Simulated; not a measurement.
# Ba2Fe2S2OF2: which magnetic order is lowest

Aim: find out whether Ba2Fe2S2OF2 carries moments, and which collinear order costs least.

Method: LDA; plane-wave spin-polarised DFT, collinear, default PAW files, self-consistent single point.

## Step 1: Set-up

Symmetry: I4/mmm, No. 139, tetragonal system. Conventional cell: a = 4.124 Å, b = 4.124 Å, c = 19.088 Å, α = 90.00°, β = 90.00°, γ = 90.00°. Ba has 4 F at 2.61 Å and 1 O at 3.17 Å and 4 S at 3.28 Å nearest. Nearest to Fe lie 2 O at 2.06 Å and 4 S at 2.65 Å. S has 4 Fe at 2.65 Å and 4 Ba at 3.28 Å nearest. Nearest to O lie 4 Fe at 2.06 Å and 2 Ba at 3.17 Å. F has 4 Ba at 2.61 Å nearest. Farther neighbours and most contacts between anions are not listed.

## Step 2: Run 1 (ferro ++)

A self-consistent run from these starting moments shows which magnetic state they lead to.

All moments start parallel, the simplest order.

input.yaml

```yaml
crystal:
  lattice:
    - [-2.061885, 2.061885, 9.54425]
    - [2.061885, -2.061885, 9.54425]
    - [2.061885, 2.061885, -9.54425]
  atoms:
    - { symbol: Ba, position: [0.66591, 0.66591, 0.0] }
    - { symbol: Ba, position: [0.33409, 0.33409, 0.0] }
    - { symbol: Fe, position: [0.0, 0.5, 0.5], spin: 4.0 }
    - { symbol: Fe, position: [0.5, 0.0, 0.5], spin: 4.0 }
    - { symbol: S, position: [0.0871, 0.0871, 0.0] }
    - { symbol: S, position: [0.9129, 0.9129, 0.0] }
    - { symbol: O, position: [0.5, 0.5, 0.0] }
    - { symbol: F, position: [0.25, 0.75, 0.5] }
    - { symbol: F, position: [0.75, 0.25, 0.5] }
magnetization:
  spin_polarized: true
kpoints:
  mp_grid: { grid: [10, 10, 10] }
hamiltonian:
  xc: lda
scf:
  occupations: { method: fermi_dirac, width: 0.1 }
  lower_state_search: "off"
checkpoint:
  write: ground.run
  compress: false
  write_wavefunctions: false
  write_every: 100000
```

Run with:

```bash
dft run input.yaml --threads 4 --pin off --max-ram 15360MiB --backend cpu --events-out ev --progress --plain --runs-dir out
```

Numbers of over 12 decimals in the logs are rounded to 6 here.

Log:

```text
basis.fft_grid_basis auto: the FFT boxes are laid along the combinations [[1, 0, 1], [0, 1, 1], [0, 0, 1]] of the cell's own vectors, 4.124, 4.124 and 9.980 Å long. The dense box has 30×30×72 points. Along the cell's own vectors, as sized, it would have 72×72×72, 5.76 times as many. Of the 16 symmetry operations that the crystal satisfies within crystal.symmetry.tolerance (time reversal apart; of a slab, those that k [...]
Engine: dft, aarch64-unknown-linux-gnu
Pseudopotentials: kind: paw
Pseudopotential: Ba, paw, valence charge 10, recommended cutoff 420 eV (normal), Ba.paw
Pseudopotential: Fe, paw, valence charge 16, recommended cutoff 420 eV (normal), Fe.paw
Pseudopotential: S, paw, valence charge 6, recommended cutoff 420 eV (normal), S.paw
Pseudopotential: O, paw, valence charge 6, recommended cutoff 420 eV (normal), O.paw
Pseudopotential: F, paw, valence charge 7, recommended cutoff 420 eV (normal), F.paw
Functional definition: SPW92
  exchange = slater_x
  correlation = pw_c
Crystal: 9 atoms, lattice volume = 162.305 Å³
Basis set: ecut = 420 eV, 3179 PW (Γ), FFT grids on a1+a3, a2+a3, a3
Bands: 56, of which v1, the nominal top of the filled ones, is band 42 counted from 1 (41 counted from 0)
Symmetry: 16 space group operations
Space group: I4/mmm (ITA 139), of the structure as read, at distance tolerance 5.5e-5 Å
Magnetic group: BNS 139.531 (UNI 1191), of the structure as read, at distance tolerance 5.5e-5 Å
k-points: 102 of 1000
Non-local potential: Ba, projectors of the file, l = 0: 3, l = 1: 2, l = 2: 2, l = 3: 2
Non-local potential: Fe, projectors of the file, l = 0: 3, l = 1: 2, l = 2: 3, l = 3: 1
Non-local potential: S, projectors of the file, l = 0: 2, l = 1: 2, l = 2: 2
Non-local potential: O, projectors of the file, l = 0: 2, l = 1: 2, l = 2: 1
Non-local potential: F, projectors of the file, l = 0: 2, l = 1: 2, l = 2: 1
PAW form: soft (Blöchl's): semilocal exchange-correlation on the pseudo side does not see the compensation charge
PAW frozen core: Ba, regenerated for the run's functional, and the local potential with it (the file was generated under x = pbe(κ = 0.804, μ = 0.219515), c = pbe(β = 0.066725))
PAW frozen core: Fe, regenerated for the run's functional, and the local potential with it (the file was generated under x = pbe(κ = 0.804, μ = 0.219515), c = pbe(β = 0.066725))
PAW frozen core: S, regenerated for the run's functional, and the local potential with it (the file was generated under x = pbe(κ = 0.804, μ = 0.219515), c = pbe(β = 0.066725))
PAW frozen core: O, regenerated for the run's functional, and the local potential with it (the file was generated under x = pbe(κ = 0.804, μ = 0.219515), c = pbe(β = 0.066725))
PAW frozen core: F, regenerated for the run's functional, and the local potential with it (the file was generated under x = pbe(κ = 0.804, μ = 0.219515), c = pbe(β = 0.066725))
PAW one-centre angular grid: Ba, 194 points (default); XC on 64 Gauss nodes
PAW one-centre angular grid: Fe, 590 points (default); XC on 64 Gauss nodes
PAW one-centre angular grid: S, 110 points (default); XC on 64 Gauss nodes
PAW one-centre angular grid: O, 110 points (default); XC on 64 Gauss nodes
PAW one-centre angular grid: F, 110 points (default); XC on 64 Gauss nodes
Initial density: superposition of atomic densities (chi_scale 0.1, normalization cell, long waves 90 % of neutral atoms (reshape's long-wave potential 1.90 eV rms, cloud 2.81 Å wide))
Starting moments: Σ|m| = 8 μB on 2 of 9 sites
Initial wavefunctions: pseudopotential atomic-orbital guess
Functional: x = slater, c = lda
SCF iter   1: F=—  HF=-24342.413626 eV  |F-HF|=—  |Δ(HF+E_count)|=         —  Δρ=3.98e-1 (↑2.20e-1 ↓3.98e-1)  dr2=1.18e3  dr2_m=3.54e1  M=0.146 μB ∫|m|=0.830 μB  β_m=0.30  ethr=3.10e-3  ⟨swp⟩=9.9  Hψ=54730  notcnv=0  defer=1
preconditioner: auto → Kerker (q_TF=auto, 2.445 Å⁻¹)  [metal: Δε(μ)=0.009 eV  Ē_g=11.104 eV  σ=0.100 eV  W_gap=0.02  n_scr=42 (ndim 8)  ℏωp=23.3 eV  f_vac=0.000  D(μ)=5.49/eV (n_scr^D=42)]
spin=Collinear: Kerker preconditioning applied to the charge; magnetization (m = ρ↑ − ρ↓) channel mixes plain (no charge-response kernel on spin).
SCF iter   2: F=—  HF=-24309.572713 eV  |F-HF|=—  |Δ(HF+E_count)|=    3.28e1  Δρ=1.97e-1 (↑1.97e-1 ↓1.20e-1)  dr2=1.38e2  dr2_m=2.81e0  M=6.694 μB ∫|m|=6.906 μB  β_m=0.30  ethr=3.10e-3  ⟨swp⟩=7.7  Hψ=39676  notcnv=0  defer=436
SCF iter   3: F=—  HF=-24292.887482 eV  |F-HF|=—  |Δ(HF+E_count)|=    1.67e1  Δρ=4.56e-2 (↑4.42e-2 ↓4.56e-2)  dr2=8.55e0  dr2_m=1.68e-1  M=7.742 μB ∫|m|=7.754 μB  β_m=0.30  ethr=3.10e-3  ⟨swp⟩=5.6  Hψ=32195  notcnv=0  defer=93
SCF iter   4: F=—  HF=-24291.531488 eV  |F-HF|=—  |Δ(HF+E_count)|=    1.36e0  Δρ=2.00e-2 (↑1.87e-2 ↓2.00e-2)  dr2=2.53e0  dr2_m=1.23e-1  M=7.705 μB ∫|m|=7.714 μB  β_m=0.30  ethr=3.10e-3  ⟨swp⟩=2.8  Hψ=22943  notcnv=0  defer=415
Mixer restart at iter 4: flushing history
spin-set hold released at iteration 4 (the charge has settled, or the pull on large starting moments outlasts its swing): the magnetisation degrees of freedom join the quasi-Newton model from the next iteration; the mixer history was flushed
SCF iter   5: F=—  HF=-24291.364506 eV  |F-HF|=—  |Δ(HF+E_count)|=   1.67e-1  Δρ=1.32e-2 (↑1.13e-2 ↓1.32e-2)  dr2=1.69e0  dr2_m=8.38e-2  M=7.660 μB ∫|m|=7.670 μB  β_m=0.54  ethr=3.01e-3  ⟨swp⟩=2.1  Hψ=15802  notcnv=0  defer=570
SCF iter   6: F=—  HF=-24291.174426 eV  |F-HF|=—  |Δ(HF+E_count)|=   1.90e-1  Δρ=7.25e-3 (↑7.08e-3 ↓7.25e-3)  dr2=9.55e-1  dr2_m=7.09e-3  M=7.744 μB ∫|m|=7.759 μB  β_m=0.60  ethr=2.02e-3  ⟨swp⟩=3.2  Hψ=18017  notcnv=0  defer=577
SCF iter   7: F=—  HF=-24291.027948 eV  |F-HF|=—  |Δ(HF+E_count)|=   1.46e-1  Δρ=8.74e-3 (↑4.04e-3 ↓8.74e-3)  dr2=6.93e-1  dr2_m=1.46e-2  M=7.558 μB ∫|m|=7.582 μB  β_m=0.53  ethr=1.14e-3  ⟨swp⟩=3.5  Hψ=21485  notcnv=0  defer=615
SCF iter   8: F=—  HF=-24290.935337 eV  |F-HF|=—  |Δ(HF+E_count)|=   9.26e-2  Δρ=2.75e-3 (↑2.59e-3 ↓2.75e-3)  dr2=2.83e-1  dr2_m=3.22e-3  M=7.670 μB ∫|m|=7.696 μB  β_m=0.73  ethr=8.25e-4  ⟨swp⟩=3.1  Hψ=15261  notcnv=0  defer=647
SCF iter   9: F=—  HF=-24290.878003 eV  |F-HF|=—  |Δ(HF+E_count)|=   5.73e-2  Δρ=1.41e-3 (↑1.36e-3 ↓1.41e-3)  dr2=6.28e-2  dr2_m=5.97e-4  M=7.697 μB ∫|m|=7.721 μB  β_m=0.86  ethr=3.37e-4  ⟨swp⟩=3.5  Hψ=17580  notcnv=0  defer=699
SCF iter  10: F=—  HF=-24290.865801 eV  |F-HF|=—  |Δ(HF+E_count)|=   1.22e-2  Δρ=1.62e-3 (↑1.41e-3 ↓1.62e-3)  dr2=1.85e-2  dr2_m=9.13e-4  M=7.733 μB ∫|m|=7.757 μB  β_m=0.83  ethr=7.48e-5  ⟨swp⟩=2.9  Hψ=18515  notcnv=0  defer=681
SCF iter  11: F=—  HF=-24290.861904 eV  |F-HF|=—  |Δ(HF+E_count)|=   3.90e-3  Δρ=7.31e-4 (↑7.08e-4 ↓7.31e-4)  dr2=2.83e-3  dr2_m=2.95e-5  M=7.723 μB ∫|m|=7.747 μB  β_m=0.77  ethr=2.20e-5  ⟨swp⟩=2.4  Hψ=21214  notcnv=0  defer=649
SCF iter  12: F=—  HF=-24290.861236 eV  |F-HF|=—  |Δ(HF+E_count)|=   6.68e-4  Δρ=4.09e-4 (↑2.03e-4 ↓4.09e-4)  dr2=6.20e-4  dr2_m=3.33e-5  M=7.726 μB ∫|m|=7.749 μB  β_m=0.89  ethr=3.37e-6  ⟨swp⟩=2.0  Hψ=18309  notcnv=0  defer=649
SCF iter  13: F=—  HF=-24290.861236 eV  |F-HF|=—  |Δ(HF+E_count)|=   6.67e-7  Δρ=1.88e-4 (↑1.22e-4 ↓1.88e-4)  dr2=1.17e-4  dr2_m=7.43e-6  M=7.728 μB ∫|m|=7.752 μB  β_m=0.89  ethr=7.38e-7  ⟨swp⟩=2.2  Hψ=16113  notcnv=0  defer=649
SCF iter  14: F=—  HF=-24290.861227 eV  |F-HF|=—  |Δ(HF+E_count)|=   9.80e-6  Δρ=5.91e-5 (↑5.91e-5 ↓5.56e-5)  dr2=1.73e-5  dr2_m=1.21e-7  M=7.730 μB ∫|m|=7.754 μB  β_m=0.80  ethr=1.39e-7  ⟨swp⟩=2.0  Hψ=17551  notcnv=0  defer=649
SCF iter  15: F=—  HF=-24290.861222 eV  |F-HF|=—  |Δ(HF+E_count)|=   4.37e-6  Δρ=2.79e-5 (↑1.88e-5 ↓2.79e-5)  dr2=2.93e-6  dr2_m=9.03e-8  M=7.731 μB ∫|m|=7.754 μB  β_m=0.90  ethr=2.06e-8  ⟨swp⟩=2.0  Hψ=18542  notcnv=0  defer=650
SCF iter  16: F=—  HF=-24290.861223 eV  |F-HF|=—  |Δ(HF+E_count)|=   3.48e-7  Δρ=2.05e-5 (↑9.16e-6 ↓2.05e-5)  dr2=1.15e-6  dr2_m=8.59e-8  M=7.730 μB ∫|m|=7.754 μB  β_m=0.77  ethr=3.49e-9  ⟨swp⟩=2.1  Hψ=18374  notcnv=0  defer=650
SCF iter  17: F=-24290.861222 eV  HF=-24290.861222 eV  |F-HF|=4.20e-8  |Δ(HF+E_count)|=   1.37e-7  Δρ=4.66e-6 (↑2.60e-6 ↓4.66e-6)  dr2=7.62e-8  dr2_m=4.84e-9  M=7.730 μB ∫|m|=7.754 μB  ethr=1.19e-10  ⟨swp⟩=12.1  Hψ=54252  notcnv=0
SCF 1 converged in 17 iterations: F = -24290.861222 eV  dr2 = 7.62e-8
  greatest PAW one-centre occupation: 1.005 electrons in one spin orbital (limit 2), on the Fe atom at site 2 (counted from 0), in its partial waves of l = 1
SCF converged after 17 iterations
Magnetization: 7.7304 μB (45.8652 up, 38.1348 down)
Absolute magnetization: 7.7536 μB (∫|ρ↑−ρ↓|, with the PAW one-centre terms)
Spin contamination: 0.0478 ħ² per cell (⟨S²⟩ above its minimum at these occupations)
Per-site moments (μB) at R_I (Å): [(0.00817351, 1.077871), (0.00817351, 1.077871), (3.120406, 0.850528), (3.120406, 0.850528), (0.208384, 1.092591), (0.208384, 1.092591), (0.275620, 0.850528), (0.00286954, 1.077871), (0.00286954, 1.077871)]
Free energy (F): -24290.861222 eV
Harris-Foulkes:  -24290.861222 eV  (|F-HF|=4.20e-8)
Internal energy: -24290.710172 eV  (E = F + TS)
E sigma→0 (E₀):  -24290.785697 eV
Entropy (-TS):   -0.151050 eV (-16.783 meV/atom)
Fermi energy:    9.412502 eV
--- Per-component energies (eV) ---
  E_band       = -782.531485
  E_kinetic    = 1820.161068
  E_local      = -10405.494568  (includes V_loc(G=0)·N_el)
  E_nonlocal   = 844.253741
  E_hartree    = 4431.825764
  E_xc         = -984.381331
  E_vxc        = -1039.413057  (∫ρ·V_xc dr)
  E_paw        = -14393.128209  (= ΣΔE_a)
  E_vpaw       = -865.677429  (= ΣTr[D̂ρ^β])
  E_aug_tail   = 0.007766  (compensation charges beyond the density's cutoff)
  E_ewald      = -5605.952326
  E_core_change = 1.997923  (= ΣΔE_core)
  E_smearing   = -0.151050  (= −TS)
  E_closure    = 0.000000  (closes the sum)
  Σ components = -24290.861222   (vs F -24290.861222, Δ=0.00e0)
```

It took 62 s on 4 threads of Arm Neoverse V1, shared host; peak memory 1.4 GiB.

Reading the cycles: dr2 is the Hartree energy of the density residual (eV), the measure of convergence; HF is the Harris–Foulkes estimate of the energy, which meets the free energy F at convergence.

Site moment by atom:

```
atom  site moment (μB)
 Ba1              0.01
 Ba2              0.01
 Fe3              3.12
 Fe4              3.12
  S5              0.21
  S6              0.21
  O7              0.28
  F8              0.00
  F9              0.00
```

The run ends ferromagnetic, with moments up to 3.12 μB.

## Step 3: Order 2, typed as antiferro +−

Now an order with opposed moments, at the same cutoff and smearing.

input.yaml, as its differences from that of step 2:

```diff
@@ -9,3 +9,3 @@
     - { symbol: Fe, position: [0.0, 0.5, 0.5], spin: 4.0 }
-    - { symbol: Fe, position: [0.5, 0.0, 0.5], spin: 4.0 }
+    - { symbol: Fe, position: [0.5, 0.0, 0.5], spin: -4.0 }
     - { symbol: S, position: [0.0871, 0.0871, 0.0] }
```

Log:

```text
[...]
Crystal: 9 atoms, lattice volume = 162.305 Å³
Basis set: ecut = 420 eV, 3179 PW (Γ), FFT grids on a1+a3, a2+a3, a3
Bands: 56, of which v1, the nominal top of the filled ones, is band 42 counted from 1 (41 counted from 0)
Symmetry: 8 space group operations
[...]
k-points: 171 of 1000
[...]
Starting moments: Σ|m| = 8 μB on 2 of 9 sites
Starting magnetic order: altermagnet, d-wave, planar spin-momentum locking; spin-degenerate planes through Γ normal to [1 -1 0], [1 1 2] of the run's lattice
[...]
SCF iter   1: F=—  HF=-24342.476130 eV  |F-HF|=—  |Δ(HF+E_count)|=         —  Δρ=3.21e-1 (↑3.21e-1 ↓3.21e-1)  dr2=1.17e3  dr2_m=3.50e1  M=-0.000 μB ∫|m|=0.681 μB  β_m=0.30  ethr=3.10e-3  ⟨swp⟩=8.8  Hψ=90479  notcnv=0  defer=205
[...]
SCF iter  20: F=-24290.741862 eV  HF=-24290.741862 eV  |F-HF|=1.33e-8  |Δ(HF+E_count)|=   6.87e-8  Δρ=2.42e-6 (↑1.69e-6 ↓2.42e-6)  dr2=2.21e-8  dr2_m=1.76e-9  M=0.000 μB ∫|m|=6.773 μB  ethr=1.19e-10  ⟨swp⟩=11.5  Hψ=88639  notcnv=0
SCF 1 converged in 20 iterations: F = -24290.741862 eV  dr2 = 2.21e-8
[...]
SCF converged after 20 iterations
Magnetization: 0.0000 μB (42.0000 up, 42.0000 down)
Absolute magnetization: 6.7758 μB (∫|ρ↑−ρ↓|, with the PAW one-centre terms)
[...]
Per-site moments (μB) at R_I (Å): [(3.6534641076623895e-8, 1.077871), (3.653464116512179e-8, 1.077871), (2.970813, 0.850528), (-2.970802, 0.850528), (-2.244469064258128e-7, 1.092591), (-2.2444690648467593e-7, 1.092591), (-1.5223509260367512e-7, 0.850528), (-4.20617326357467e-8, 1.077871), (-4.2061732718800157e-8, 1.077871)]
Free energy (F): -24290.741862 eV
[...]
Internal energy: -24290.523528 eV  (E = F + TS)
E sigma→0 (E₀):  -24290.632695 eV
Entropy (-TS):   -0.218333 eV (-24.259 meV/atom)
Fermi energy:    9.550466 eV
[...]
```

The job ended after 1.9 min (4 threads; peak memory 2 GiB).

Site moment by atom:

```
atom  site moment (μB)
 Ba1              0.00
 Ba2              0.00
 Fe3              2.97
 Fe4             -2.97
  S5              0.00
  S6              0.00
  O7              0.00
  F8              0.00
  F9              0.00
```

The run ends antiferromagnetic, with moments up to 2.97 μB, 13.3 meV an atom above the first run in free energy.

## Step 4: Ranking

Lowest of the starts tried; no proof of the ground state. Ranking, by row:

```
 typed order        final state  order kept  energy over the lowest (meV an atom)  energy (meV a magnetic atom)  largest moment (μB)  net moment (μB a cell)  atoms
    ferro ++      ferromagnetic         yes                                     0                             0                 3.12                    7.73      9
antiferro +-  antiferromagnetic         yes                                 13.26                         59.68                2.971                       0      9
```

## Step 5: Outcome

| Quantity | Value |
| --- | --- |
| lowest state found | ferromagnetic (typed ferro ++) |
| largest site moment in that state | 3.12 μB |
| net moment a cell in that state | 7.73 μB |
| next state | antiferromagnetic, 59.7 meV a magnetic atom higher |

Of the runs that finished, the ferromagnetic state from the start «ferro ++» lies lowest, with moments up to 3.12 μB, 60 meV a magnetic atom below the next, an antiferromagnetic state. The moments on Fe change by no more than 5 % between the orders, so they keep their size. A coupling run on the lowest state with moments reads a negative rotation (-135 meV a cell at q = (0.00, 0.00, -0.50) of its cell, a point of a coarse mesh), so another order, collinear or not, may lie lower; for orders in the ranking the self-consistent energies outweigh this reading. These are free energies at a smearing of 0.1 eV.

Caveats: Only free energies at a smearing of 0.1 eV are compared; with states at the Fermi level the differences shift at zero width. Only the starts of this study were tried; further patterns, canted and longer-period orders are not in the ranking. The cell is a database entry; whether it is the phase that this substance takes at low temperature was not checked, so the results belong to this structure alone. The program's own search for lower states was off in the run that this rests on. This state has no gap, for one spin at least. Whether the real crystal is a metal was not checked: correlation or a distortion that this level or cell lacks can open a gap in such compounds.

[Logs and program files are shortened in this print: banners, set-up blocks, solver, clock and traceback lines can be left out without a mark of their own.]

[Logs are printed without paths, hosts, clocks, repeated set-up lines and the standing remarks that a program may print on its own settings, such as how far it seeks lower states.]

[Hosts, paths, dates, database ids (printed as entryN), source tags and the programs' standing remarks are cut or masked in the printed files.]

[Where a cell is said to come from a database of computed structures, the database is the Materials Project.]
